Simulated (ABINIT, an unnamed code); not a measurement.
# BN (F-43m): response to strain, field and displacements, part 3 of 4

Wanted: the second derivatives of the energy of BN (F-43m) by strain, field and displacement.

ABINIT 10.8.3; DFT LDA, scalar-relativistic, plane waves, PseudoDojo norm-conserving pseudopotentials.

So far. Step 6 (Linear response at Γ): The acoustic modes at Γ come out as far as 1.5 cm⁻¹ from zero, where they should vanish, a small numerical error; the Born charges miss their sum rule by 3.4e-8 e, which is good. Step 7 (Modes with the sum rule): The rule moves no optical mode by more than 0.1 cm⁻¹. The relaxed cell has a = 3.582 Å (conventional setting).

## Step 8: Sum rules set otherwise (asr 0)

Without the rule the raw error of the acoustic modes shows.

anaddb.abi

```
ddb_filepath "gamma_DDB"
output_file "anaddb.abo"
outdata_prefix "anaddb"
asr 0
chneut 0
enunit 2
eivec 1
nph1l 1
qph1l 0.0 0.0 0.0 1.0
dieflag 3
nph2l 3
qph2l 
    1.0 0.0 0.0 0.0
    0.0 0.0 1.0 0.0
    1.0 1.0 1.0 0.0
elaflag 3
instrflag 1
piezoflag 3
```

mrgddb.in

```
gamma_DDB
merged
2
dfpt_gammao_DS2_DDB
gso_DDB
```

On the command line:

```sh
> mrgddb < mrgddb.in > mrgddb.log
> OMP_NUM_THREADS=1 anaddb anaddb.abi > anaddb.log
```

anaddb.abo, the main output file:

```text
[banners, grids, parts of the stress and lines that vanish by symmetry left out]
-outvars_anaddb: echo values of input variables ----------------------

 Flags :
[...]
Dielectric Tensor and Effective Charges
[...]
Effective charge tensors after
[...]
Phonon wavevector (reduced coordinates) :  0.00000  0.00000  0.00000
 Phonon energies in Hartree :
[...]
Phonon energies in meV     :
-  1.853543E-01  1.853543E-01  1.853543E-01  1.324544E+02  1.324544E+02
-  1.324544E+02
 Phonon frequencies in cm-1    :
-  1.494984E+00  1.494984E+00  1.494984E+00  1.068317E+03  1.068317E+03
-  1.068317E+03
 Phonon frequencies in Thz     :
-  4.481848E-02  4.481848E-02  4.481848E-02  3.202734E+01  3.202734E+01
-  3.202734E+01
 Phonon energies in Kelvin  :
-  2.150948E+00  2.150948E+00  2.150948E+00  1.537070E+03  1.537070E+03
-  1.537070E+03
[...]
-  1  9.48976868E-07 -1.16754775E-05 -4.70152019E-03
-     0.00000000E+00  0.00000000E+00  0.00000000E+00
-  2  9.48973694E-07 -1.16754384E-05 -4.70150447E-03
-     0.00000000E+00  0.00000000E+00  0.00000000E+00
[...]
-  1  3.64242674E-06 -4.70151888E-03  1.16762094E-05
-     0.00000000E+00  0.00000000E+00  0.00000000E+00
-  2  3.64241455E-06 -4.70150315E-03  1.16761703E-05
-     0.00000000E+00  0.00000000E+00  0.00000000E+00
[...]
-  1  4.70153328E-03  3.64477221E-06  9.39928298E-07
-     0.00000000E+00  0.00000000E+00  0.00000000E+00
-  2  4.70151755E-03  3.64476001E-06  9.39925153E-07
-     0.00000000E+00  0.00000000E+00  0.00000000E+00
[...]
-  1  0.00000000E+00  0.00000000E+00  5.35147870E-03
-     0.00000000E+00  0.00000000E+00  0.00000000E+00
-  2  0.00000000E+00  0.00000000E+00 -4.13051358E-03
-     0.00000000E+00  0.00000000E+00  0.00000000E+00
[...]
-  1  1.88183784E-06 -5.35147837E-03  0.00000000E+00
-     0.00000000E+00  0.00000000E+00  0.00000000E+00
-  2 -1.45248765E-06  4.13051332E-03  0.00000000E+00
-     0.00000000E+00  0.00000000E+00  0.00000000E+00
[...]
-  1  5.35147837E-03  1.88183784E-06  0.00000000E+00
-     0.00000000E+00  0.00000000E+00  0.00000000E+00
-  2 -4.13051332E-03 -1.45248765E-06  0.00000000E+00
-     0.00000000E+00  0.00000000E+00  0.00000000E+00
[...]
-     1          0.000000    -0.000000    -0.000004     0.000004
-     2          0.000000    -0.000004     0.000000     0.000004
-     3          0.000004     0.000000     0.000000     0.000004
-     4         -0.000000     0.000000     2.634832     2.634832
-     5          0.000927    -2.634832     0.000000     2.634832
-     6          2.634832     0.000927     0.000000     2.634832
[...]
-   1     Real    0.0000E+00  0.0000E+00  0.0000E+00  0.0000E+00  0.0000E+00  0.0000E+00  0.0000E+00
[...]
-   2     Real    0.0000E+00  0.0000E+00  0.0000E+00  0.0000E+00  0.0000E+00  0.0000E+00  0.0000E+00
[...]
-   3     Real    0.0000E+00  0.0000E+00  0.0000E+00  0.0000E+00  0.0000E+00  0.0000E+00  0.0000E+00
[...]
-   4     Real    0.0000E+00  0.0000E+00  3.1726E-04  0.0000E+00  0.0000E+00  0.0000E+00  3.1726E-04
[...]
-   5     Real    3.9231E-11  3.1726E-04  0.0000E+00 -1.1156E-07  0.0000E+00  0.0000E+00  3.1726E-04
[...]
-   6     Real    3.1726E-04  3.9231E-11  0.0000E+00  1.1156E-07  0.0000E+00  0.0000E+00  3.1726E-04
[...]
Phonon at Gamma, with non-analyticity in the
[...]
Phonon energies in Hartree :
[...]
Phonon energies in meV     :
-  1.853543E-01  1.853543E-01  1.853544E-01  1.324544E+02  1.324544E+02
-  1.612290E+02
 Phonon frequencies in cm-1    :
-  1.494984E+00  1.494984E+00  1.494984E+00  1.068317E+03  1.068317E+03
-  1.300400E+03
 Phonon frequencies in Thz     :
-  4.481848E-02  4.481848E-02  4.481849E-02  3.202734E+01  3.202734E+01
-  3.898500E+01
 Phonon energies in Kelvin  :
-  2.150948E+00  2.150948E+00  2.150948E+00  1.537070E+03  1.537070E+03
-  1.870985E+03
[...]
-  1  2.44593327E-07 -1.17030105E-05 -4.70152021E-03
-     0.00000000E+00  0.00000000E+00  0.00000000E+00
-  2  2.44592773E-07 -1.17029713E-05 -4.70150449E-03
-     0.00000000E+00  0.00000000E+00  0.00000000E+00
[...]
Phonon at Gamma, with non-analyticity in the
[...]
Phonon energies in Hartree :
[...]
Phonon energies in meV     :
-  1.853543E-01  1.853543E-01  1.853544E-01  1.324544E+02  1.324544E+02
-  1.612290E+02
 Phonon frequencies in cm-1    :
-  1.494984E+00  1.494984E+00  1.494984E+00  1.068317E+03  1.068317E+03
-  1.300400E+03
 Phonon frequencies in Thz     :
-  4.481848E-02  4.481848E-02  4.481849E-02  3.202734E+01  3.202734E+01
-  3.898500E+01
 Phonon energies in Kelvin  :
-  2.150948E+00  2.150948E+00  2.150948E+00  1.537070E+03  1.537070E+03
-  1.870985E+03
[...]
Phonon at Gamma, with non-analyticity in the
[...]
Phonon energies in Hartree :
[...]
Phonon energies in meV     :
-  1.853543E-01  1.853543E-01  1.853544E-01  1.324544E+02  1.324544E+02
-  1.612290E+02
 Phonon frequencies in cm-1    :
-  1.494984E+00  1.494984E+00  1.494984E+00  1.068317E+03  1.068317E+03
-  1.300400E+03
 Phonon frequencies in Thz     :
-  4.481848E-02  4.481848E-02  4.481849E-02  3.202734E+01  3.202734E+01
-  3.898500E+01
 Phonon energies in Kelvin  :
-  2.150948E+00  2.150948E+00  2.150948E+00  1.537070E+03  1.537070E+03
-  1.870985E+03
[...]
-  1  3.34743976E-03 -2.80566536E-03 -1.73991887E-03
-     0.00000000E+00  0.00000000E+00  0.00000000E+00
-  2  3.34742813E-03 -2.80565641E-03 -1.73991348E-03
-     0.00000000E+00  0.00000000E+00  0.00000000E+00
[...]
-  1  3.27030375E-03  2.47889295E-03  2.29447296E-03
-     0.00000000E+00  0.00000000E+00  0.00000000E+00
-  2  3.27029571E-03  2.47888756E-03  2.29446818E-03
-     0.00000000E+00  0.00000000E+00  0.00000000E+00
[...]
-  1  1.05901342E-03  3.14173696E-03 -4.20075037E-03
-     0.00000000E+00  0.00000000E+00  0.00000000E+00
-  2 -8.17394508E-04 -2.42493484E-03  3.24232935E-03
-     0.00000000E+00  0.00000000E+00  0.00000000E+00
[...]
-  1  4.23918704E-03 -3.03672604E-03 -1.20246100E-03
-     0.00000000E+00  0.00000000E+00  0.00000000E+00
-  2 -3.27199651E-03  2.34388266E-03  9.28113845E-04
-     0.00000000E+00  0.00000000E+00  0.00000000E+00
[...]
Direction                     Dielectric constant
[...]
Increase cutoff energy or k-points sampling.
[...]
increase cutoff energy or k-points sampling.
[...]
Elastic Tensor (clamped ion) (unit:10^2GP):
[...]
Elastic Tensor (relaxed ion) (unit:10^2GP):
[...]
Calculation of the tensor related to piezoelectric effetc
[...]
Proper piezoelectric constants (clamped ion) (unit:c/m^2)
[...]
Increase cutoff energy or k-points sampling.
[...]
Proper piezoelectric constants (relaxed ion) (unit:c/m^2)
[...]
-0.00000000     -0.69980302      0.00000000
     -0.00000000      0.00000000     -0.69980302
-
```

Zone-centre frequencies as printed; negative means imaginary. Modes:

```
mode  frequency (cm⁻¹)
   1              1.49
   2              1.49
   3              1.49
   4              1068
   5              1068
   6              1068
```

(Continued in part 4 of 4.)

[Host names and launcher messages were left out of these logs when they were recorded.]

[Logs are printed without paths, hosts, clocks, repeated set-up lines and the standing remarks that a program may print on its own settings, such as how far it seeks lower states.]

[Hosts, paths, dates, database ids (printed as entryN), source tags and the programs' standing remarks are cut or masked in the printed files.]
